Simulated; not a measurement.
Rows from a G0W0 calculation on NbS2Cl2 (layers cut from the bulk crystal) (G0W0 on PBE, plane waves, PAW; PAW set soft_1; 3×3×1 mesh, 363 empty bands, screening to 28 eV, PAW set soft_1 files), in eV. Spin-orbit coupling is left out.

| row | Σx | Σc | Vxc | Z |
| --- | --- | --- | --- | --- |
| A | -11.08 | -3.54 | -16.19 | 0.77 |
| B | -12.50 | -3.94 | -18.12 | 0.76 |
| C | -19.99 | 2.68 | -16.85 | 0.76 |
| D | -18.83 | 1.42 | -17.40 | 0.77 |
| E | -18.34 | 2.14 | -15.86 | 0.76 |
| F | -11.96 | -3.76 | -17.34 | 0.76 |

Question: Which rows are filled states and which are empty ones, and how can one tell?

Filled: C, D and E. Empty: A, B and F. The sign of Σc tells: for a filled state bare exchange, which holds its interaction with itself, lies below Vxc (Σx − Vxc is -1.4 eV or lower here) and screening gives part back as a positive Σc. For an empty state Σx lies above Vxc (+5.1 eV or more) and the Coulomb hole leaves Σc negative.

The run (G0W0, PBE, NbS2Cl2, 10 atoms, k-mesh 3×3×1, cutoff 420 eV, 363 empty bands, screening cutoff 28 eV, contour deformation) took 2.2 min on 4 threads of Arm Neoverse V1, shared host.

[Runs of the session that timed out or met a known fault of the program may be left out.]

[Cells called generated may have been cut or substituted from an entry of the Crystallography Open Database or the Materials Project.]

[Hosts, paths, dates, database ids (printed as entryN), source tags and the programs' standing remarks are cut or masked in the printed files.]
